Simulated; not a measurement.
# hypothetical LuNiN2: parallel and opposed starts, part 2 of 2

A self-consistent run ends on one state, which hangs on the start. Several orders of hypothetical LuNiN2 are therefore started and their energies compared.

Plane-wave spin-polarised DFT; first run at PBE with U = 6 eV on Ni d; each input names its own settings.

So far: Set-up; Coarse relaxation; Relaxation.

In doubt: couplings from runs with rigid moments are approximate, which bears on exchange couplings and what follows from them.

## 4. Run 1 (ferro +)

Level of this step: PBE with U = 6 eV on Ni d; plane-wave spin-polarised DFT, collinear, default PAW files, self-consistent single point.

The first start has every moment pointing the same way.

Contents of input.yaml:

```yaml
crystal:
  lattice:
    - [3.48435978, 0.0, 0.0]
    - [0.0, 2.07328764, 3.35341646]
    - [0.0, -2.07328764, 3.35341646]
  atoms:
    - { symbol: Lu, position: [0.0, 0.04012239, 0.04012239] }
    - { symbol: Ni, position: [0.5, 0.39386275, 0.39386275], spin: 2.0 }
    - { symbol: "N", position: [0.5, 0.85254586, 0.49846883] }
    - { symbol: "N", position: [0.5, 0.49846883, 0.85254586] }
magnetization:
  spin_polarized: true
kpoints:
  mp_grid: { grid: [10, 10, 10] }
hamiltonian:
  xc: pbe
  hubbard: { sites: [{ species: Ni, l: d, u_eff: 6.0 }] }
scf:
  occupations: { method: fermi_dirac, width: 0.1 }
checkpoint:
  write: ground.run
  compress: false
  write_wavefunctions: false
  write_every: 100000
```

Started as:

```console
dft run input.yaml --threads 2 --pin off --max-ram 5120MiB --backend cpu --events-out ev --progress --plain --runs-dir out
```

Numbers of over 12 decimals in the logs are rounded to 6 here.

Log:

```text
[...]
Crystal: 4 atoms, lattice volume = 48.451 Å³
Basis set: ecut = 420 eV, 951 PW (Γ)
Bands: 33, of which v1, the nominal top of the filled ones, is band 27 counted from 1 (26 counted from 0)
Symmetry: 4 space group operations
[...]
k-points: 186 of 1000 (time reversal used)
[...]
Starting moments: Σ|m| = 2 μB on 1 of 4 sites
[...]
SCF iter   1: F=—  HF=-21338.997605 eV  |F-HF|=—  |Δ(HF+E_count)|=         —  Δρ=1.55e-1 (↑5.72e-2 ↓1.55e-1)  dr2=1.16e1  dr2_m=3.52e0  M=0.592 μB ∫|m|=0.784 μB  β_m=0.30  ethr=3.10e-3  ⟨swp⟩=5.2  Hψ=57237  notcnv=0
[...]
SCF iter  13: F=—  HF=-21338.605928 eV  |F-HF|=—  |Δ(HF+E_count)|=   6.71e-3  Δρ=1.12e-3 (↑6.10e-4 ↓1.12e-3)  dr2=9.43e-4  dr2_m=5.28e-5  M=0.864 μB ∫|m|=0.958 μB  β_m=0.30  ethr=1.18e-6  ⟨swp⟩=2.1  Hψ=17660  notcnv=0  defer=124
[...]
spin-set hold released at iteration 13 (site moments contracting): the magnetisation degrees of freedom join the quasi-Newton model from the next iteration; the mixer history was flushed
SCF iter  14: F=—  HF=-21338.610355 eV  |F-HF|=—  |Δ(HF+E_count)|=   4.43e-3  Δρ=1.11e-3 (↑2.80e-4 ↓1.11e-3)  dr2=4.49e-4  dr2_m=9.98e-5  M=0.863 μB ∫|m|=0.958 μB  β_m=0.63  ethr=1.18e-6  ⟨swp⟩=2.0  Hψ=18577  notcnv=0  defer=124
[...]
SCF iter  26: F=-21338.617340 eV  HF=-21338.617340 eV  |F-HF|=4.40e-9  |Δ(HF+E_count)|=   2.80e-8  Δρ=2.94e-6 (↑1.06e-6 ↓2.94e-6)  dr2=5.70e-9  dr2_m=7.40e-10  M=0.861 μB ∫|m|=0.958 μB  ethr=1.65e-10  ⟨swp⟩=4.0  Hψ=37430  notcnv=0
SCF 1 converged in 26 iterations: F = -21338.617340 eV  dr2 = 5.70e-9
[...]
Symmetry: 1 space group operations
k-points: 504 of 1000 (time reversal used)
SCF iter   1: F=—  HF=-21338.997733 eV  |F-HF|=—  |Δ(HF+E_count)|=         —  Δρ=1.55e-1 (↑5.72e-2 ↓1.55e-1)  dr2=1.16e1  dr2_m=3.52e0  M=0.592 μB ∫|m|=0.784 μB  β_m=0.30  ethr=3.10e-3  ⟨swp⟩=5.1  Hψ=155020  notcnv=0
[...]
SCF iter  15: F=-21338.617340 eV  HF=-21338.617340 eV  |F-HF|=4.54e-8  |Δ(HF+E_count)|=   1.62e-8  Δρ=4.45e-6 (↑4.45e-6 ↓3.90e-6)  dr2=2.39e-8  dr2_m=1.02e-10  M=0.861 μB ∫|m|=0.958 μB  ethr=1.89e-10  ⟨swp⟩=4.0  Hψ=98301  notcnv=0
SCF 2 converged in 15 iterations: F = -21338.617340 eV  dr2 = 2.39e-8
an SCF from ferromagnetic starting moments (0.00, 2.00, 0.00, 0.00 Bohr magnetons, atom by atom) closed no lower than the state that the run had reached (+0.00 meV in free energy), which stands; the SCF set out from the atoms and, under a Hubbard term, can stand on another filling of the shells than the run's state, so that by this SCF it is not known whether that order lies lower
SCF converged after 26 iterations
Magnetization: 0.8606 μB (26.9303 up, 26.0697 down)
Absolute magnetization: 0.9589 μB (∫|ρ↑−ρ↓|, with the PAW one-centre terms)
[...]
Per-site moments (μB) at R_I (Å): [(0.012465, 0.980768), (0.793178, 0.818591), (0.00421119, 0.605635), (0.00421119, 0.605635)]
Free energy (F): -21338.617340 eV
[...]
Internal energy: -21338.598120 eV  (E = F + TS)
E sigma→0 (E₀):  -21338.607730 eV
Entropy (-TS):   -0.019220 eV (-4.805 meV/atom)
Fermi energy:    15.998032 eV
[...]
Occupation matrices written to <dir>
```

It took 4.2 min on 2 threads of Arm Neoverse V1, shared host; peak memory 1.7 GiB.

In the SCF lines HF is the Harris–Foulkes energy and dr2 the Hartree energy of the density residual, in eV; the loop may stop once dr2 is under the threshold and the program's other checks hold. Hψ counts applications of the Hamiltonian.

Site moment by atom:

```tsv
atom	site moment (μB)
Lu1	0.012
Ni2	0.793
N3	0.004
N4	0.004
```

The run ends ferromagnetic, with moments up to 0.793 μB.

## 5. Run 2 (antiferro q=(1/2,0,0) +−)

Wavevectors q are in fractions of the reciprocal vectors of the first cell as typed.

Now an order with opposed moments, at the same cutoff and smearing.

To compare like with like, the orbital state of the lowest run so far is carried over.

This order needs a doubled cell of 8 atoms.

Contents of input.yaml:

```yaml
crystal:
  lattice:
    - [6.96871956, 0.0, 0.0]
    - [0.0, 2.07328764, 3.35341646]
    - [0.0, -2.07328764, 3.35341646]
  atoms:
    - { symbol: Lu, position: [0.0, 0.04012239, 0.04012239] }
    - { symbol: Lu, position: [0.5, 0.04012239, 0.04012239] }
    - { symbol: Ni, position: [0.25, 0.39386275, 0.39386275], spin: 2.0 }
    - { symbol: Ni, position: [0.75, 0.39386275, 0.39386275], spin: -2.0 }
    - { symbol: "N", position: [0.25, 0.85254586, 0.49846883] }
    - { symbol: "N", position: [0.75, 0.85254586, 0.49846883] }
    - { symbol: "N", position: [0.25, 0.49846883, 0.85254586] }
    - { symbol: "N", position: [0.75, 0.49846883, 0.85254586] }
magnetization:
  spin_polarized: true
kpoints:
  mp_grid: { grid: [5, 10, 10] }
hamiltonian:
  xc: pbe
  hubbard:
    occupation_matrices:
      a1_more:
        matrix:
          - [0.9364, 0.0, 0.0, 0.0208, 0.0]
          - [0.0, 0.976, 0.0, 0.0, 0.0]
          - [0.0, 0.0, 0.9482, 0.0, 0.0]
          - [0.0208, 0.0, 0.0, 0.9416, 0.0]
          - [0.0, 0.0, 0.0, 0.0, 0.9716]
      a1_less:
        matrix:
          - [0.9092, 0.0, 0.0, 0.0399, 0.0]
          - [0.0, 0.9692, 0.0, 0.0, 0.0]
          - [0.0, 0.0, 0.2205, 0.0, 0.0]
          - [0.0399, 0.0, 0.0, 0.9136, 0.0]
          - [0.0, 0.0, 0.0, 0.0, 0.9647]
    sites:
      - { site: 2, l: d, u_eff: 6.0, starting_ns: [{ spin: up, occupation_matrix: a1_more }, { spin: down, occupation_matrix: a1_less }] }
      - { site: 3, l: d, u_eff: 6.0, starting_ns: [{ spin: up, occupation_matrix: a1_less }, { spin: down, occupation_matrix: a1_more }] }
scf:
  occupations: { method: fermi_dirac, width: 0.1 }
  lower_state_search: "off"
checkpoint:
  write: ground.run
  compress: false
  write_wavefunctions: false
  write_every: 100000
output:
  write_density: true
  write_potential: true
  elf: true
  volumetric_format: npy
```

Log:

```text
[...]
Crystal: 8 atoms, lattice volume = 96.901 Å³
Basis set: ecut = 420 eV, 1911 PW (Γ)
Bands: 66, of which v1, the nominal top of the filled ones, is band 53 counted from 1 (52 counted from 0)
Symmetry: 4 space group operations
[...]
k-points: 93 of 500 (time reversal used)
[...]
Starting moments: Σ|m| = 4 μB on 2 of 8 sites
Starting magnetic order: antiferromagnet; a translation exchanges its spin sublattices: spin-degenerate at every k-point
[...]
SCF iter   1: F=—  HF=-42680.293004 eV  |F-HF|=—  |Δ(HF+E_count)|=         —  Δρ=1.03e-1 (↑1.03e-1 ↓1.03e-1)  dr2=1.74e1  dr2_m=5.20e0  M=0.000 μB ∫|m|=1.721 μB  β_m=0.30  ethr=3.10e-3  ⟨swp⟩=5.4  Hψ=26719  notcnv=0  defer=22
[...]
SCF iter  18: F=-42677.240068 eV  HF=-42677.240068 eV  |F-HF|=2.56e-9  |Δ(HF+E_count)|=   2.98e-9  Δρ=1.66e-6 (↑1.66e-6 ↓1.66e-6)  dr2=6.13e-9  dr2_m=7.20e-10  M=0.000 μB ∫|m|=1.887 μB  ethr=3.82e-11  ⟨swp⟩=2.7  Hψ=20733  notcnv=0
SCF 1 converged in 18 iterations: F = -42677.240068 eV  dr2 = 6.13e-9
[...]
SCF converged after 18 iterations
an eigenvalue changed by more than its tolerance at an iteration that met the thresholds in force, so the SCF went on 1 time: the last check found none over its tolerance
Magnetization: 0.0000 μB (53.0000 up, 53.0000 down)
Absolute magnetization: 1.8887 μB (∫|ρ↑−ρ↓|, with the PAW one-centre terms)
[...]
Per-site moments (μB) at R_I (Å): [(1.1206360798988122e-16, 0.980768), (-2.999595934420572e-17, 0.980768), (0.790049, 0.818591), (-0.790049, 0.818591), (0.00127203, 0.605635), (-0.00127203, 0.605635), (0.00127203, 0.605635), (-0.00127203, 0.605635)]
Free energy (F): -42677.240068 eV
[...]
Internal energy: -42677.199988 eV  (E = F + TS)
E sigma→0 (E₀):  -42677.220028 eV
Entropy (-TS):   -0.040080 eV (-5.010 meV/atom)
Fermi energy:    16.007573 eV
[...]
--- Specified on-site occupations, and those of the state reported ---
  electrons in the specified blocks: 17.5020 specified, 17.5050 found
  site 2 (l=d) ↓: largest change of an orbital's occupation 0.0026; electrons 3.9772 specified, 3.9794 found; spectral distance 0.0027
  site 3 (l=d) ↑: largest change of an orbital's occupation 0.0026; electrons 3.9772 specified, 3.9794 found; spectral distance 0.0027
[...]
--- Band table (eV; the first three rows and the last of 186) ---
  k-point 0 ↑: bands = [... 49 lower, 13.0267, 13.4947, 14.3526, 14.6471, 15.6908, 16.9724, 17.4750, 17.6178, ... 9 higher]
  k-point 1 ↑: bands = [... 49 lower, 13.2200, 13.4395, 14.1970, 14.7453, 15.8666, 17.0457, 17.5024, 17.7426, ... 9 higher]
  k-point 2 ↑: bands = [... 49 lower, 13.1059, 13.7957, 13.8655, 14.9503, 16.2888, 17.1737, 17.5958, 18.0033, ... 9 higher]
  k-point 92 ↓: bands = [... 49 lower, 13.2179, 15.1362, 15.1986, 15.9788, 16.6545, 17.1503, 19.1440, 19.3591, ... 9 higher]
Occupation matrices written to <dir>
```

It took 93 s on 2 threads; peak memory 1 GiB; 3 min of CPU time.

Site moment by atom:

```tsv
atom	site moment (μB)
Lu1	0.000
Lu2	0.000
Ni3	0.790
Ni4	-0.790
N5	0.001
N6	-0.001
N7	0.001
N8	-0.001
```

The run ends antiferromagnetic, with moments up to 0.790 μB, 0.673 meV an atom below the first run in free energy.

## 6. Order 3, typed as antiferro q=(1/2,1/2,1/2) +−

A self-consistent run from these starting moments shows which magnetic state they lead to.

The shells start from the occupation matrices of the lowest run so far, in the hope that the orders share one orbital state.

This order needs a doubled cell of 8 atoms.

This run holds the same structure in another cell (b 3.943 → 5.262 Å, c 3.943 → 5.262 Å, α 63.5 → 46.4°, β 90.0 → 48.5°, γ 90.0 → 48.5°).

Contents of input.yaml:

```yaml
crystal:
  lattice:
    - [6.96871956, 0.0, 0.0]
    - [3.48435978, 2.07328764, 3.35341646]
    - [3.48435978, -2.07328764, 3.35341646]
  atoms:
    - { symbol: Lu, position: [0.95987761, 0.04012239, 0.04012239] }
    - { symbol: Lu, position: [0.45987761, 0.04012239, 0.04012239] }
    - { symbol: Ni, position: [0.85613725, 0.39386275, 0.39386275], spin: 2.0 }
    - { symbol: Ni, position: [0.35613725, 0.39386275, 0.39386275], spin: -2.0 }
    - { symbol: "N", position: [0.574492655, 0.85254586, 0.49846883] }
    - { symbol: "N", position: [0.074492655, 0.85254586, 0.49846883] }
    - { symbol: "N", position: [0.574492655, 0.49846883, 0.85254586] }
    - { symbol: "N", position: [0.074492655, 0.49846883, 0.85254586] }
magnetization:
  spin_polarized: true
kpoints:
  mp_grid: { grid: [5, 10, 10] }
hamiltonian:
  xc: pbe
  hubbard:
    occupation_matrices:
      a1_more:
        matrix:
          - [0.9365, 0.0, 0.0, 0.0205, 0.0]
          - [0.0, 0.9758, 0.0, 0.0, 0.0]
          - [0.0, 0.0, 0.9475, 0.0, 0.0]
          - [0.0205, 0.0, 0.0, 0.9417, 0.0]
          - [0.0, 0.0, 0.0, 0.0, 0.9716]
      a1_less:
        matrix:
          - [0.9088, 0.0, 0.0, 0.0402, 0.0]
          - [0.0, 0.9695, 0.0, 0.0, 0.0]
          - [0.0, 0.0, 0.2231, 0.0, 0.0]
          - [0.0402, 0.0, 0.0, 0.9134, 0.0]
          - [0.0, 0.0, 0.0, 0.0, 0.9646]
    sites:
      - { site: 2, l: d, u_eff: 6.0, starting_ns: [{ spin: up, occupation_matrix: a1_more }, { spin: down, occupation_matrix: a1_less }] }
      - { site: 3, l: d, u_eff: 6.0, starting_ns: [{ spin: up, occupation_matrix: a1_less }, { spin: down, occupation_matrix: a1_more }] }
scf:
  occupations: { method: fermi_dirac, width: 0.1 }
  lower_state_search: "off"
checkpoint:
  write: ground.run
  compress: false
  write_wavefunctions: false
  write_every: 100000
```

Log:

```text
[...]
Crystal: 8 atoms, lattice volume = 96.901 Å³
Basis set: ecut = 420 eV, 1883 PW (Γ)
Bands: 66, of which v1, the nominal top of the filled ones, is band 53 counted from 1 (52 counted from 0)
Symmetry: 4 space group operations
[...]
k-points: 93 of 500 (time reversal used)
[...]
Starting moments: Σ|m| = 4 μB on 2 of 8 sites
[...]
Free energy (F): -42677.126636 eV
[...]
Internal energy: -42677.089649 eV  (E = F + TS)
E sigma→0 (E₀):  -42677.108143 eV
Entropy (-TS):   -0.036988 eV (-4.623 meV/atom)
Fermi energy:    15.605236 eV
[...]
--- Specified on-site occupations, and those of the state reported ---
  electrons in the specified blocks: 17.5050 specified, 17.5719 found
[...]
Occupation matrices written to <dir>
[key lines of the parts left out:]
SCF converged after 18 iterations
Magnetization: 0.0000 μB (53.0000 up, 53.0000 down)
```

It took 85 s on 2 threads; peak memory 1.1 GiB.

Site moment by atom:

```tsv
atom	site moment (μB)
Lu1	0.000
Lu2	0.000
Ni3	0.747
Ni4	-0.747
N5	0.001
N6	-0.001
N7	0.001
N8	-0.001
```

The run ends antiferromagnetic, with moments up to 0.747 μB, 13.5 meV an atom above the first run in free energy.

## 7. Start 4: antiferro q=(1/2,0,1/2) +−

A self-consistent run from these starting moments shows which magnetic state they lead to.

To compare like with like, the orbital state of the lowest run so far is carried over.

The cell is doubled to 8 atoms to hold this order.

This run holds the same structure in another cell (b 5.262 → 3.943 Å, α 46.4 → 70.4°, γ 48.5 → 90.0°).

input.yaml, the sections that differ from step 6:

```yaml
crystal:
  lattice:
    - [6.96871956, 0.0, 0.0]
    - [0.0, 2.07328764, 3.35341646]
    - [3.48435978, -2.07328764, 3.35341646]
  atoms:
    - { symbol: Lu, position: [0.979938805, 0.04012239, 0.04012239] }
    - { symbol: Lu, position: [0.479938805, 0.04012239, 0.04012239] }
    - { symbol: Ni, position: [0.053068625, 0.39386275, 0.39386275], spin: 2.0 }
    - { symbol: Ni, position: [0.553068625, 0.39386275, 0.39386275], spin: -2.0 }
    - { symbol: "N", position: [0.000765585, 0.85254586, 0.49846883] }
    - { symbol: "N", position: [0.500765585, 0.85254586, 0.49846883] }
    - { symbol: "N", position: [0.82372707, 0.49846883, 0.85254586] }
    - { symbol: "N", position: [0.32372707, 0.49846883, 0.85254586] }
# magnetization, kpoints, hamiltonian, scf, checkpoint: as in step 6
```

Log:

```text
[...]
Crystal: 8 atoms, lattice volume = 96.901 Å³
Basis set: ecut = 420 eV, 1903 PW (Γ)
Bands: 66, of which v1, the nominal top of the filled ones, is band 53 counted from 1 (52 counted from 0)
Symmetry: 2 space group operations
[...]
k-points: 156 of 500 (time reversal used)
[...]
Starting moments: Σ|m| = 4 μB on 2 of 8 sites
[...]
Free energy (F): -42677.133606 eV
[...]
Internal energy: -42677.083122 eV  (E = F + TS)
E sigma→0 (E₀):  -42677.108364 eV
Entropy (-TS):   -0.050484 eV (-6.310 meV/atom)
Fermi energy:    15.787650 eV
[...]
--- Specified on-site occupations, and those of the state reported ---
  electrons in the specified blocks: 17.5050 specified, 17.5378 found
[...]
Occupation matrices written to <dir>
[key lines of the parts left out:]
SCF converged after 20 iterations
Magnetization: 0.0000 μB (53.0000 up, 53.0000 down)
```

The job ended after 2.6 min (2 threads; peak memory 1.5 GiB).

The run ends antiferromagnetic, with moments up to 0.769 μB, 12.6 meV an atom above the first run in free energy.

## 8. Start 5: ferro +

The same order again, its shells started from the orbital state of the lowest run.

Contents of input.yaml:

```yaml
crystal:
  lattice:
    - [3.48435978, 0.0, 0.0]
    - [0.0, 2.07328764, 3.35341646]
    - [0.0, -2.07328764, 3.35341646]
  atoms:
    - { symbol: Lu, position: [0.0, 0.04012239, 0.04012239] }
    - { symbol: Ni, position: [0.5, 0.39386275, 0.39386275], spin: 2.0 }
    - { symbol: "N", position: [0.5, 0.85254586, 0.49846883] }
    - { symbol: "N", position: [0.5, 0.49846883, 0.85254586] }
magnetization:
  spin_polarized: true
kpoints:
  mp_grid: { grid: [10, 10, 10] }
hamiltonian:
  xc: pbe
  hubbard:
    occupation_matrices:
      a1_more:
        matrix:
          - [0.9365, 0.0, 0.0, 0.0205, 0.0]
          - [0.0, 0.9758, 0.0, 0.0, 0.0]
          - [0.0, 0.0, 0.9475, 0.0, 0.0]
          - [0.0205, 0.0, 0.0, 0.9417, 0.0]
          - [0.0, 0.0, 0.0, 0.0, 0.9716]
      a1_less:
        matrix:
          - [0.9088, 0.0, 0.0, 0.0402, 0.0]
          - [0.0, 0.9695, 0.0, 0.0, 0.0]
          - [0.0, 0.0, 0.2231, 0.0, 0.0]
          - [0.0402, 0.0, 0.0, 0.9134, 0.0]
          - [0.0, 0.0, 0.0, 0.0, 0.9646]
    sites:
      - { site: 1, l: d, u_eff: 6.0, starting_ns: [{ spin: up, occupation_matrix: a1_more }, { spin: down, occupation_matrix: a1_less }] }
scf:
  occupations: { method: fermi_dirac, width: 0.1 }
  lower_state_search: "off"
checkpoint:
  write: ground.run
  compress: false
  write_wavefunctions: false
  write_every: 100000
```

Log:

```text
[...]
Crystal: 4 atoms, lattice volume = 48.451 Å³
Basis set: ecut = 420 eV, 951 PW (Γ)
Bands: 33, of which v1, the nominal top of the filled ones, is band 27 counted from 1 (26 counted from 0)
Symmetry: 4 space group operations
[...]
k-points: 186 of 1000 (time reversal used)
[...]
Starting moments: Σ|m| = 2 μB on 1 of 4 sites
[...]
Free energy (F): -21338.617340 eV
[...]
Internal energy: -21338.598119 eV  (E = F + TS)
E sigma→0 (E₀):  -21338.607730 eV
Entropy (-TS):   -0.019221 eV (-4.805 meV/atom)
Fermi energy:    15.998070 eV
[...]
--- Specified on-site occupations, and those of the state reported ---
  electrons in the specified blocks: 8.7525 specified, 8.7510 found
[...]
Occupation matrices written to <dir>
[key lines of the parts left out:]
SCF converged after 17 iterations
Magnetization: 0.8606 μB (26.9303 up, 26.0697 down)
```

It took 59 s on 2 threads; peak memory 0.83 GiB.

The run ends ferromagnetic, with moments up to 0.793 μB.

It ends on the same state as the earlier run of this order.

## 9. The states side by side

Lowest of the starts tried; no proof of the ground state. Ranking, by row:

```tsv
typed order	final state	order kept	energy over the lowest (meV an atom)	energy (meV a magnetic atom)	largest moment (μB)	net moment (μB a cell)	atoms
antiferro q=(1/2,0,0) +-	antiferromagnetic	yes	0	0	0.79	0	8
ferro +	ferromagnetic	yes	0.673	2.694	0.793	0.861	4
antiferro q=(1/2,0,1/2) +-	antiferromagnetic	yes	13.31	53.23	0.769	0	8
antiferro q=(1/2,1/2,1/2) +-	antiferromagnetic	yes	14.18	56.72	0.747	0	8
```

## 10. Check by the couplings

Couplings from a run on the lowest state (rigid moments), for some of the shells:

```tsv
pair	distance (Å)	mean J (meV)	range within the shell (meV)
Ni–Ni	3.48	-1.44	0
Ni–Ni	3.94	8.36	0
Ni–Ni	4.15	2.05	0
Ni–Ni	5.26	0.222	0
Ni–Ni	5.42	-0.0794	0
Ni–Ni	6.71	0.546	0
Ni–Ni	6.97	0.0109	0
Ni–Ni	7.07	0.0739	0
```

With E = −Σ J e·e over ordered pairs, summed pair by pair out to 11.44 Å, the orders cost (meV a magnetic atom):

```tsv
typed order	self-consistent	from the couplings
antiferro q=(1/2,0,0) +-	0.0	0.0
ferro +	2.7	2.6
antiferro q=(1/2,0,1/2) +-	53.2	44.0
antiferro q=(1/2,1/2,1/2) +-	56.7	63.3
```

## 11. Outcome

* lowest state found: antiferromagnetic (typed antiferro q=(1/2,0,0) +−)
* largest site moment in that state: 0.790 μB
* net moment a cell in that state: 0 μB
* next state: ferromagnetic, 2.69 meV a magnetic atom higher

What this shows: Of the runs that finished, the antiferromagnetic state from the start «antiferro q=(1/2,0,0) +−» lies lowest, with moments up to 0.790 μB, 2.7 meV a magnetic atom below the next, a ferromagnetic state. The moments on Ni change by no more than 6 % between the orders, so they keep their size. The couplings rank the orders as the self-consistent runs do; the largest miss is 9.25 meV, on an order at 53.2 meV. These are free energies at a smearing of 0.1 eV. Over both relaxations the volume changed by +9.9 %. The shortest Ni–Ni distance went from 3.41 to 3.48 Å.

**Limits.** Only free energies at a smearing of 0.1 eV are compared; with states at the Fermi level the differences shift at zero width. Only the starts of this study were tried; further patterns, canted and longer-period orders are not in the ranking. The program's own search for lower states was off in the run that this rests on. The compound is invented; its stability against other structures was not tested.

[Logs and program files are shortened in this print: banners, set-up blocks, solver, clock and traceback lines can be left out without a mark of their own.]

[Logs are printed without paths, hosts, clocks, repeated set-up lines and the standing remarks that a program may print on its own settings, such as how far it seeks lower states.]

[Hosts, paths, dates, database ids (printed as entryN), source tags and the programs' standing remarks are cut or masked in the printed files.]

[Where a cell is said to come from a database of computed structures, the database is the Materials Project.]
